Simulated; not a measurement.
# Ge_Li in LiF (Fm-3m), charge +2

Aim: the structure, spin and electronic states of Ge_Li in LiF (Fm-3m) with charge +2. The model is a cell of 54 host atoms with 1 Li taken out and 1 Ge put in.

Main program and level: unnamed code; plane-wave PAW DFT, PBEsol; relaxation and single points of a defect supercell at fixed charge in a uniform background.

## (1) The structure

The cell holds 54 atoms: 26 Li, 27 F and 1 Ge. Cell: a = 8.499 Å, b = 8.499 Å, c = 8.499 Å, α = 60.0°, β = 60.0°, γ = 60.0°. It derives from LiF (space group Fm-3m). Nearest the centre at fractional (0.667, 0.667, 0.333): Ge51 at 0.00 Å, F28 at 2.00 Å, F34 at 2.00 Å, F32 at 2.00 Å, F44 at 2.00 Å, F46 at 2.00 Å, F50 at 2.00 Å, Li13 at 2.83 Å. The cell carries charge +2.

The host's dielectric constants go in as inputs: 2.09 for the electrons alone, 9.46 with the ions, from a response run on this crystal (DFPT, PBEsol) at that run's own cell.

The cell's shortest repeat is 8.5 Å.

Spin is on, and the cell's moment is fixed at 1 μB.

## (2) Geometry, PBEsol

Each atom starts 0.05 Å or so off its site in a random direction: a symmetric start keeps its symmetry, and would miss off-centre moves and Jahn–Teller distortions. Forces are taken at one point at (¼, ¼, ¼). The cell holds 2 electrons fewer than the neutral one, with a uniform background that keeps it neutral on the whole. The electron count is odd, so at least one spin is unpaired; this run locks the moment at 1 μB.

qp2_M1.relax/input.yaml reads:

```yaml
crystal:
  lattice:
    - [0.0, 6.00988155, 6.00988155]
    - [6.00988155, 0.0, 6.00988155]
    - [6.00988155, 6.00988155, 0.0]
  atoms:
    - { symbol: Li, position: [0.0, 0.0, 0.0] }
    - { symbol: F, position: [0.16666667, 0.16666667, 0.16666667] }
    - { symbol: Li, position: [0.0, 0.0, 0.33333333] }
    - { symbol: F, position: [0.16666667, 0.16666667, 0.5] }
    - { symbol: Li, position: [0.0, 0.0, 0.66666667] }
    - { symbol: F, position: [0.16666667, 0.16666667, 0.83333333] }
    - { symbol: Li, position: [0.0, 0.33333333, 0.0] }
    - { symbol: F, position: [0.16666667, 0.5, 0.16666667] }
    - { symbol: Li, position: [0.0, 0.33333333, 0.33333333] }
    - { symbol: F, position: [0.16666667, 0.5, 0.5] }
    - { symbol: Li, position: [0.0, 0.33333333, 0.66666667] }
    - { symbol: F, position: [0.16666667, 0.5, 0.83333333] }
    - { symbol: Li, position: [0.0, 0.66666667, 0.0] }
    - { symbol: F, position: [0.16666667, 0.83333333, 0.16666667] }
    - { symbol: Li, position: [0.0, 0.66666667, 0.33333333] }
    - { symbol: F, position: [0.16666667, 0.83333333, 0.5] }
    - { symbol: Li, position: [0.0, 0.66666667, 0.66666667] }
    - { symbol: F, position: [0.16666667, 0.83333333, 0.83333333] }
    - { symbol: Li, position: [0.33333333, 0.0, 0.0] }
    - { symbol: F, position: [0.5, 0.16666667, 0.16666667] }
    - { symbol: Li, position: [0.33333333, 0.0, 0.33333333] }
    - { symbol: F, position: [0.5, 0.16666667, 0.5] }
    - { symbol: Li, position: [0.33333333, 0.0, 0.66666667] }
    - { symbol: F, position: [0.5, 0.16666667, 0.83333333] }
    - { symbol: Li, position: [0.33333333, 0.33333333, 0.0] }
    - { symbol: F, position: [0.5, 0.5, 0.16666667] }
    - { symbol: Li, position: [0.33333333, 0.33333333, 0.33333333] }
    - { symbol: F, position: [0.5, 0.5, 0.5] }
    - { symbol: Li, position: [0.33333333, 0.33333333, 0.66666667] }
    - { symbol: F, position: [0.5, 0.5, 0.83333333] }
    - { symbol: Li, position: [0.33333333, 0.66666667, 0.0] }
    - { symbol: F, position: [0.5, 0.83333333, 0.16666667] }
    - { symbol: Li, position: [0.33333333, 0.66666667, 0.33333333] }
    - { symbol: F, position: [0.5, 0.83333333, 0.5] }
    - { symbol: Li, position: [0.33333333, 0.66666667, 0.66666667] }
    - { symbol: F, position: [0.5, 0.83333333, 0.83333333] }
    - { symbol: Li, position: [0.66666667, 0.0, 0.0] }
    - { symbol: F, position: [0.83333333, 0.16666667, 0.16666667] }
    - { symbol: Li, position: [0.66666667, 0.0, 0.33333333] }
    - { symbol: F, position: [0.83333333, 0.16666667, 0.5] }
    - { symbol: Li, position: [0.66666667, 0.0, 0.66666667] }
    - { symbol: F, position: [0.83333333, 0.16666667, 0.83333333] }
    - { symbol: Li, position: [0.66666667, 0.33333333, 0.0] }
    - { symbol: F, position: [0.83333333, 0.5, 0.16666667] }
    - { symbol: Li, position: [0.66666667, 0.33333333, 0.33333333] }
    - { symbol: F, position: [0.83333333, 0.5, 0.5] }
    - { symbol: Li, position: [0.66666667, 0.33333333, 0.66666667] }
    - { symbol: F, position: [0.83333333, 0.5, 0.83333333] }
    - { symbol: Li, position: [0.66666667, 0.66666667, 0.0] }
    - { symbol: F, position: [0.83333333, 0.83333333, 0.16666667] }
    - { symbol: Ge, position: [0.66666667, 0.66666667, 0.33333333] }
    - { symbol: F, position: [0.83333333, 0.83333333, 0.5] }
    - { symbol: Li, position: [0.66666667, 0.66666667, 0.66666667] }
    - { symbol: F, position: [0.83333333, 0.83333333, 0.83333333] }
  host:
    repeats: [3, 3, 3]
    atoms:
      - { symbol: Li, position: [0.0, 0.0, 0.0] }
      - { symbol: F, position: [0.5, 0.5, 0.5] }
total_charge: 2
basis:
  ecutwfc: 420
  xc_grid: 2
hamiltonian:
  xc: pbesol
  pseudopotentials: { kind: paw, paw: { folder: soft_1 }, xc_functional: pbe }
kpoints:
  mp_grid: { grid: [1, 1, 1], shift: [0.25, 0.25, 0.25] }
magnetization:
  spin_polarized: true
  initial_magnetization: 1
  spin_locking: { lock_magnetization: hard }
scf:
  occupations: { method: fixed }
  max_iter: 60
output:
  forces: true
  charged_corrections:
    epsilon: 2.09
    static_epsilon: 9.46
    defect_position: [0.666667, 0.666667, 0.333333]
relax:
  f_tol: 0.02
  max_steps: 80
  random_displacement: { amplitude: 0.05, seed: 9435 }
checkpoint:
  write: "../qp2_M1.relax.run"
  compress: false
  write_wavefunctions: true
  write_every: 100000
```

Launch:

```sh
dft run input.yaml --threads 4 --pin off --max-ram 7536MiB --backend cpu --events-out ev --progress --plain --runs-dir out
```

Numbers of over 12 decimals in the logs are rounded to 6 here.

What it wrote:

```text
[... repeated set-up lines and file paths are left out, and long positions are rounded to six places ...]
Engine: dft, aarch64-unknown-linux-gnu
Pseudopotentials: kind: paw
Pseudopotential: Li, paw, valence charge 3, recommended cutoff 420 eV (normal), soft_1/Li.paw
Pseudopotential: F, paw, valence charge 7, recommended cutoff 420 eV (normal), soft_1/F.paw
Pseudopotential: Ge, paw, valence charge 14, recommended cutoff 420 eV (normal), soft_1/Ge.paw
Functional definition: PBEsol
  exchange = pbesol_x
  correlation = pbesol_c
Crystal: 54 atoms, lattice volume = 434.138 Å³
Basis set: ecut = 420 eV, 8441 PW (Γ), exchange–correlation on 120×120×120 points (8 copies of the dense FFT grid, shifted against one another)
Bands: 194, of which v1, the nominal top of the filled ones, is band 140 counted from 1 (139 counted from 0)
Symmetry: 1 space group operations
k-points: 1
Non-local potential: Li, projectors of the file, l = 0: 3, l = 1: 2, l = 2: 1
Non-local potential: F, projectors of the file, l = 0: 2, l = 1: 2, l = 2: 1
Non-local potential: Ge, projectors of the file, l = 0: 2, l = 1: 2, l = 2: 3, l = 3: 1
PAW form: soft (Blöchl's): semilocal exchange-correlation on the pseudo side does not see the compensation charge
PAW frozen core: F, regenerated for the run's functional, and the local potential with it (the file was generated under x = pbe(κ = 0.804, μ = 0.219515), c = pbe(β = 0.066725))
PAW frozen core: Ge, regenerated for the run's functional, and the local potential with it (the file was generated under x = pbe(κ = 0.804, μ = 0.219515), c = pbe(β = 0.066725))
PAW one-centre angular grid: Li, 110 points (default); XC on 64 Gauss nodes
PAW one-centre angular grid: F, 110 points (default); XC on 64 Gauss nodes
PAW one-centre angular grid: Ge, 590 points (default); XC on 64 Gauss nodes
Initial density: superposition of atomic densities (chi_scale 0.1, normalization cell, long waves kept (reshape's long-wave potential 0.55 eV rms))
Starting moments: Σ|m| = 1 μB on 54 of 54 sites
Initial wavefunctions: pseudopotential atomic-orbital guess
Functional: x = pbesol(κ = 0.804, μ = 0.123457), c = pbesol(β = 0.046)
SCF iter   1: F=—  HF=-31232.849069 eV  |F-HF|=—  |Δ(HF+E_count)|=         —  Δρ=4.72e-2 (↑3.96e-2 ↓4.72e-2)  dr2=2.01e1  dr2_m=2.53e-1  M=1.000 μB ∫|m|=1.076 μB  β_m=0.30  ethr=3.10e-3  ⟨swp⟩=4.0  Hψ=1221  notcnv=0  defer=102
preconditioner: auto → Resta (q_TF=auto, 2.534 Å⁻¹)  ε∞=2.9  [insulator: Δε(μ)=1.585 eV  Ē_g=19.283 eV  n_scr=112 (ndim 8)  ℏωp=26.3 eV  f_vac=0.000  ε∞_Penn≈2.9]
spin=Collinear: Resta preconditioning applied to the charge; magnetization (m = ρ↑ − ρ↓) channel mixes plain (no charge-response kernel on spin).
SCF iter   2: F=—  HF=-31230.898003 eV  |F-HF|=—  |Δ(HF+E_count)|=    1.95e0  Δρ=3.15e-2 (↑2.68e-2 ↓3.15e-2)  dr2=8.24e0  dr2_m=1.38e-1  M=1.000 μB ∫|m|=1.092 μB  β_m=0.53  ethr=3.10e-3  ⟨swp⟩=2.5  Hψ=639  notcnv=0  defer=102
SCF iter   3: F=—  HF=-31230.684569 eV  |F-HF|=—  |Δ(HF+E_count)|=   2.13e-1  Δρ=9.47e-3 (↑7.75e-3 ↓9.47e-3)  dr2=9.32e-1  dr2_m=1.14e-2  M=1.000 μB ∫|m|=1.124 μB  β_m=0.57  ethr=2.95e-3  ⟨swp⟩=2.5  Hψ=523  notcnv=0  defer=101
SCF iter   4: F=—  HF=-31230.647786 eV  |F-HF|=—  |Δ(HF+E_count)|=   3.68e-2  Δρ=2.06e-3 (↑2.06e-3 ↓1.81e-3)  dr2=3.77e-2  dr2_m=4.02e-4  M=1.000 μB ∫|m|=1.143 μB  β_m=0.75  ethr=3.34e-4  ⟨swp⟩=2.5  Hψ=580  notcnv=0  defer=105
SCF iter   5: F=—  HF=-31230.677311 eV  |F-HF|=—  |Δ(HF+E_count)|=   2.95e-2  Δρ=1.04e-3 (↑9.84e-4 ↓1.04e-3)  dr2=1.10e-2  dr2_m=3.03e-5  M=1.000 μB ∫|m|=1.144 μB  β_m=0.72  ethr=1.35e-5  ⟨swp⟩=3.0  Hψ=579  notcnv=0  defer=105
SCF iter   6: F=—  HF=-31230.676447 eV  |F-HF|=—  |Δ(HF+E_count)|=   8.65e-4  Δρ=2.90e-4 (↑2.66e-4 ↓2.90e-4)  dr2=8.22e-4  dr2_m=7.72e-6  M=1.000 μB ∫|m|=1.145 μB  β_m=0.66  ethr=3.94e-6  ⟨swp⟩=3.0  Hψ=520  notcnv=0  defer=105
SCF iter   7: F=—  HF=-31230.676976 eV  |F-HF|=—  |Δ(HF+E_count)|=   5.29e-4  Δρ=8.78e-5 (↑8.78e-5 ↓7.88e-5)  dr2=9.01e-5  dr2_m=1.58e-6  M=1.000 μB ∫|m|=1.145 μB  β_m=0.79  ethr=2.95e-7  ⟨swp⟩=2.0  Hψ=568  notcnv=0  defer=105
SCF iter   8: F=—  HF=-31230.677041 eV  |F-HF|=—  |Δ(HF+E_count)|=   6.51e-5  Δρ=4.33e-5 (↑4.02e-5 ↓4.33e-5)  dr2=2.13e-5  dr2_m=1.01e-7  M=1.000 μB ∫|m|=1.145 μB  β_m=0.72  ethr=3.23e-8  ⟨swp⟩=2.0  Hψ=483  notcnv=0  defer=105
SCF iter   9: F=-31230.677037 eV  HF=-31230.677038 eV  |F-HF|=8.15e-7  |Δ(HF+E_count)|=   2.93e-6  Δρ=9.52e-6 (↑8.75e-6 ↓9.52e-6)  dr2=1.24e-6  dr2_m=7.72e-9  M=1.000 μB ∫|m|=1.145 μB  ethr=3.58e-9  ⟨swp⟩=3.0  Hψ=902  notcnv=0
SCF 1 converged in 9 iterations: F = -31230.677037 eV  dr2 = 1.24e-6
  greatest PAW one-centre occupation: 1.000 electrons in one spin orbital (limit 2), on the Li atom at site 20 (counted from 0), in its partial waves of l = 0
relax step   1: F+E_penalty+E_count = -31230.67703744 eV  Δ(F+E_penalty+E_count) = +0.000e0 eV  max|allowed force component| = 1.230e0 eV/Å  Δτ_max = 0.0000 Å  (9 SCF iters, dr2 threshold 1.00e-5 eV, accepted)
[... the SCF cycles and remarks between the steps are left out from here to the last step ...]
relax step   2: F+E_penalty+E_count = -31232.08481279 eV  Δ(F+E_penalty+E_count) = -1.408e0 eV  max|allowed force component| = 6.929e-1 eV/Å  Δτ_max = 0.0875 Å  (5 SCF iters, dr2 threshold 9.45e-5 eV, accepted)
relax step   3: F+E_penalty+E_count = -31232.64582257 eV  Δ(F+E_penalty+E_count) = -5.610e-1 eV  max|allowed force component| = 1.702e-1 eV/Å  Δτ_max = 0.0967 Å  (6 SCF iters, dr2 threshold 3.00e-5 eV, accepted)
relax step   4: F+E_penalty+E_count = -31232.68483582 eV  Δ(F+E_penalty+E_count) = -3.901e-2 eV  max|allowed force component| = 8.040e-3 eV/Å  Δτ_max = 0.0605 Å  (7 SCF iters, dr2 threshold 1.81e-6 eV, accepted)
iter 1 solved again at ethr=1.16e-10 eV; its pass at ethr=3.10e-3 eV (dr2=3.25e-7 eV) is discarded
SCF iter   1: F=—  HF=-31232.684836 eV  |F-HF|=—  |Δ(HF+E_count)|=         —  Δρ=5.86e-6 (↑5.86e-6 ↓5.80e-6)  dr2=3.25e-7  dr2_m=2.16e-9  M=1.000 μB ∫|m|=1.141 μB  β_m=0.30  ethr=1.16e-10  ⟨swp⟩=1.0  Hψ=902  notcnv=0  defer=100
SCF iter   2: F=—  HF=-31232.684836 eV  |F-HF|=—  |Δ(HF+E_count)|=   4.41e-8  Δρ=3.20e-6 (↑3.20e-6 ↓3.10e-6)  dr2=1.04e-7  dr2_m=1.19e-9  M=1.000 μB ∫|m|=1.141 μB  β_m=0.46  ethr=1.16e-10  ⟨swp⟩=2.0  Hψ=420  notcnv=0  defer=100
SCF iter   3: F=-31232.684836 eV  HF=-31232.684836 eV  |F-HF|=2.50e-8  |Δ(HF+E_count)|=   9.52e-8  Δρ=1.37e-6 (↑1.37e-6 ↓1.32e-6)  dr2=2.31e-8  dr2_m=2.07e-10  M=1.000 μB ∫|m|=1.141 μB  ethr=3.58e-11  ⟨swp⟩=3.0  Hψ=815  notcnv=0
SCF 5 converged in 3 iterations: F = -31232.684836 eV  dr2 = 2.31e-8
relax step   5: F+E_penalty+E_count = -31232.68483594 eV  Δ(F+E_penalty+E_count) = -1.195e-7 eV  max|allowed force component| = 8.034e-3 eV/Å  Δτ_max = 0.0000 Å  (3 SCF iters, accepted)
NSCF: frozen V_eff on 1 k-points
the band table was solved once a step of the walk had ended and its energy, with any forces and stress, was formed, with the checks that follow a solve (1832 applications of the Hamiltonian). They found nothing against the state; [...]
SCF converged after 3 iterations
Magnetization: 1.0000 μB (140.0000 up, 139.0000 down)
Absolute magnetization: 1.0482 μB (∫|ρ↑−ρ↓|, with the PAW one-centre terms)
Spin contamination: 0.0005 ħ² per cell (⟨S²⟩ above its minimum at these occupations)
Per-site moments (μB) at R_I (Å): [(0.00124961, 0.797895), (-0.000157601, 0.789242), (3.196227189574966e-5, 0.827736), [... 51 left out ...]
Free energy (F): -31232.684836 eV
Harris-Foulkes:  -31232.684836 eV  (|F-HF|=2.50e-8)
Internal energy: -31232.684836 eV  (E = F + TS)
E sigma→0 (E₀):  -31232.684836 eV
Fermi energy:    4.892796 (↑ 4.892796, ↓ 1.512191) eV
--- Per-component energies (eV) ---
  E_band       = -3175.274120
  E_kinetic    = 5881.386062
  E_local      = -19779.837402  (includes V_loc(G=0)·N_el)
  E_nonlocal   = 2076.936231
  E_hartree    = 7179.951884
  E_xc         = -2364.200617
  E_vxc        = -3027.321229  (∫ρ·V_xc dr)
  E_paw        = -7912.447645  (= ΣΔE_a)
  E_vpaw       = -2686.367478  (= ΣTr[D̂ρ^β])
  E_aug_tail   = 0.025523  (compensation charges beyond the density's cutoff)
  E_ewald      = -16316.562761
  E_core_change = 2.063890  (= ΣΔE_core)
  E_smearing   = -0.000000  (= −TS)
  E_closure    = -0.000000  (closes the sum)
  E_deformation_potential = 32.284154  (in the stress; not in F)
  Σ components = -31232.684836   (vs F -31232.684836, Δ=0.00e0)
--- Forces (eV/Å), atoms counted from 1 ---
  atom   1  Li    -0.00041331     0.00018958     0.00600195
  atom   2  F     -0.00106483    -0.00063570    -0.00112073
  [... 25 atoms left out ...]
  atom  28  F     -0.00284325    -0.00373119    -0.00277020
  [... 3 atoms left out ...]
  atom  32  F     -0.00541474    -0.00108878    -0.00353157
  [... 1 atom left out ...]
  atom  34  F     -0.00114259     0.00521410     0.00385329
  atom  35  Li    -0.00152111    -0.00089502     0.00219859
  [... 8 atoms left out ...]
  atom  44  F     -0.00803340    -0.00606872    -0.00509319
  [... 1 atom left out ...]
  atom  46  F      0.00382470     0.00297104     0.00525643
  atom  47  Li    -0.00013784     0.00049328    -0.00109311
  [... 2 atoms left out ...]
  atom  50  F      0.00662192     0.00799760     0.00043810
  atom  51  Ge     0.00441930     0.00230675     0.00216453
  [... 1 atom left out ...]
  atom  53  Li    -0.00014202     0.00000043     0.00088281
  [... 1 atom left out ...]
  max |Σ_I F_I| component: 6.11e-5 eV/Å
--- Charged-cell corrections in eV (Makov–Payne, q = +2.000 e, ε = 9.460) ---
  F (periodic)     = -31232.684836  (uncorrected; the corrections below are reported, never added to it)
  E_corr1          = +1.161237  (monopole, q²α_M/2εL)
  F Makov-Payne    = -31231.523599  (F + E_corr1; no measured alignment; for a localised charge, not one spread in a band: unchecked)
  no potential alignment in this run, which stands beside a crystal: run the host's input off dft write-host-input, and read the two finished runs by dft place-levels (neither reads a slab, a wire or a sheet, whose cell leaves a vacuum)
--- Band table (eV) ---
  k-point 0 ↑: bands = ["-38.5862", "-38.5725", "-38.5691", "-38.5686", [... 186 left out ...] "18.6702", "18.6912", "18.7850", "18.7867"]
  k-point 0 ↓: bands = ["-38.5860", "-38.5723", "-38.5690", "-38.5684", [... 186 left out ...] "18.6957", "18.7140", "18.8145", "18.8159"]
--- Relaxed structure (5 steps of the walk, 5 accepted, 0 SCFs on fresh bases) ---
  F+E_penalty+E_count = -31232.68483594 eV   max|allowed force component| = 8.034e-3 eV/Å
  atoms:
    - { symbol: Li, position: [0.005528, 0.005824, -0.005735] }
    - { symbol: F, position: [0.166422, 0.166794, 0.165294] }
    [... 25 atoms left out ...]
    - { symbol: F, position: [0.501625, 0.501981, 0.497967] }
    [... 3 atoms left out ...]
    - { symbol: F, position: [0.501521, 0.831540, 0.168495] }
    [... 1 atom left out ...]
    - { symbol: F, position: [0.501554, 0.831745, 0.498258] }
    - { symbol: Li, position: [0.316068, 0.666710, 0.683821] }
    [... 8 atoms left out ...]
    - { symbol: F, position: [0.831044, 0.502133, 0.168697] }
    [... 1 atom left out ...]
    - { symbol: F, position: [0.831094, 0.502130, 0.498155] }
    - { symbol: Li, position: [0.666474, 0.316556, 0.683572] }
    [... 2 atoms left out ...]
    - { symbol: F, position: [0.831213, 0.831633, 0.168431] }
    - { symbol: Ge, position: [0.666268, 0.666888, 0.333321] }
    [... 1 atom left out ...]
    - { symbol: Li, position: [0.666400, 0.666838, 0.683526] }
    [... 1 atom left out ...]
```

It took 27 s on 4 threads of Arm Neoverse V2, shared host; peak memory 1.3 GiB.

Relaxation path:

```csv
step,energy less that of the first step (eV),largest force component (eV/Å)
1,0.0000,1.2296
2,-1.4078,0.6929
3,-1.9688,0.1702
4,-2.0078,0.0080
5,-2.0078,0.0080
```

The atoms that moved most (Å, from the sites as typed, ahead of the random displacement):

```csv
atom,dx,dy,dz,length
Li49,-0.103,-0.103,0.000,0.145
Li35,0.103,0.001,-0.103,0.145
Li37,0.000,-0.102,0.103,0.145
Li39,0.102,0.000,0.102,0.144
Li21,0.102,-0.102,0.001,0.144
Li33,0.000,-0.102,-0.102,0.144
Li45,-0.103,0.000,-0.101,0.144
Li15,0.001,0.103,0.100,0.144
```

The largest force component ends at 0.0080 eV/Å, within the tolerance of 0.02 eV/Å. The energy fell by 2.01 eV, counted from the randomly displaced start.

Neighbours of Ge51 at the end:

```csv
atom,distance (Å)
F44,1.980
F28,1.981
F32,1.981
F46,1.981
F50,1.981
F34,1.982
Li21,2.976
Li33,2.976
Li13,2.977
Li53,2.977
Li37,2.977
Li47,2.977
Li45,2.977
Li39,2.977
Li9,2.978
Li35,2.978
```

(Part 1 of 2 ends here.)

[Logs are printed without paths, hosts, clocks, repeated set-up lines and the standing remarks that a program may print on its own settings, such as how far it seeks lower states.]

[Hosts, paths, dates, database ids (printed as entryN), source tags and the programs' standing remarks are cut or masked in the printed files.]

[A defect's name tells the site on which it was built; relaxed atoms can leave that site.]

[For some hosts the program warned that the k-mesh of the response run may be too coarse for force constants and the static dielectric constant; such warnings are not shown here.]
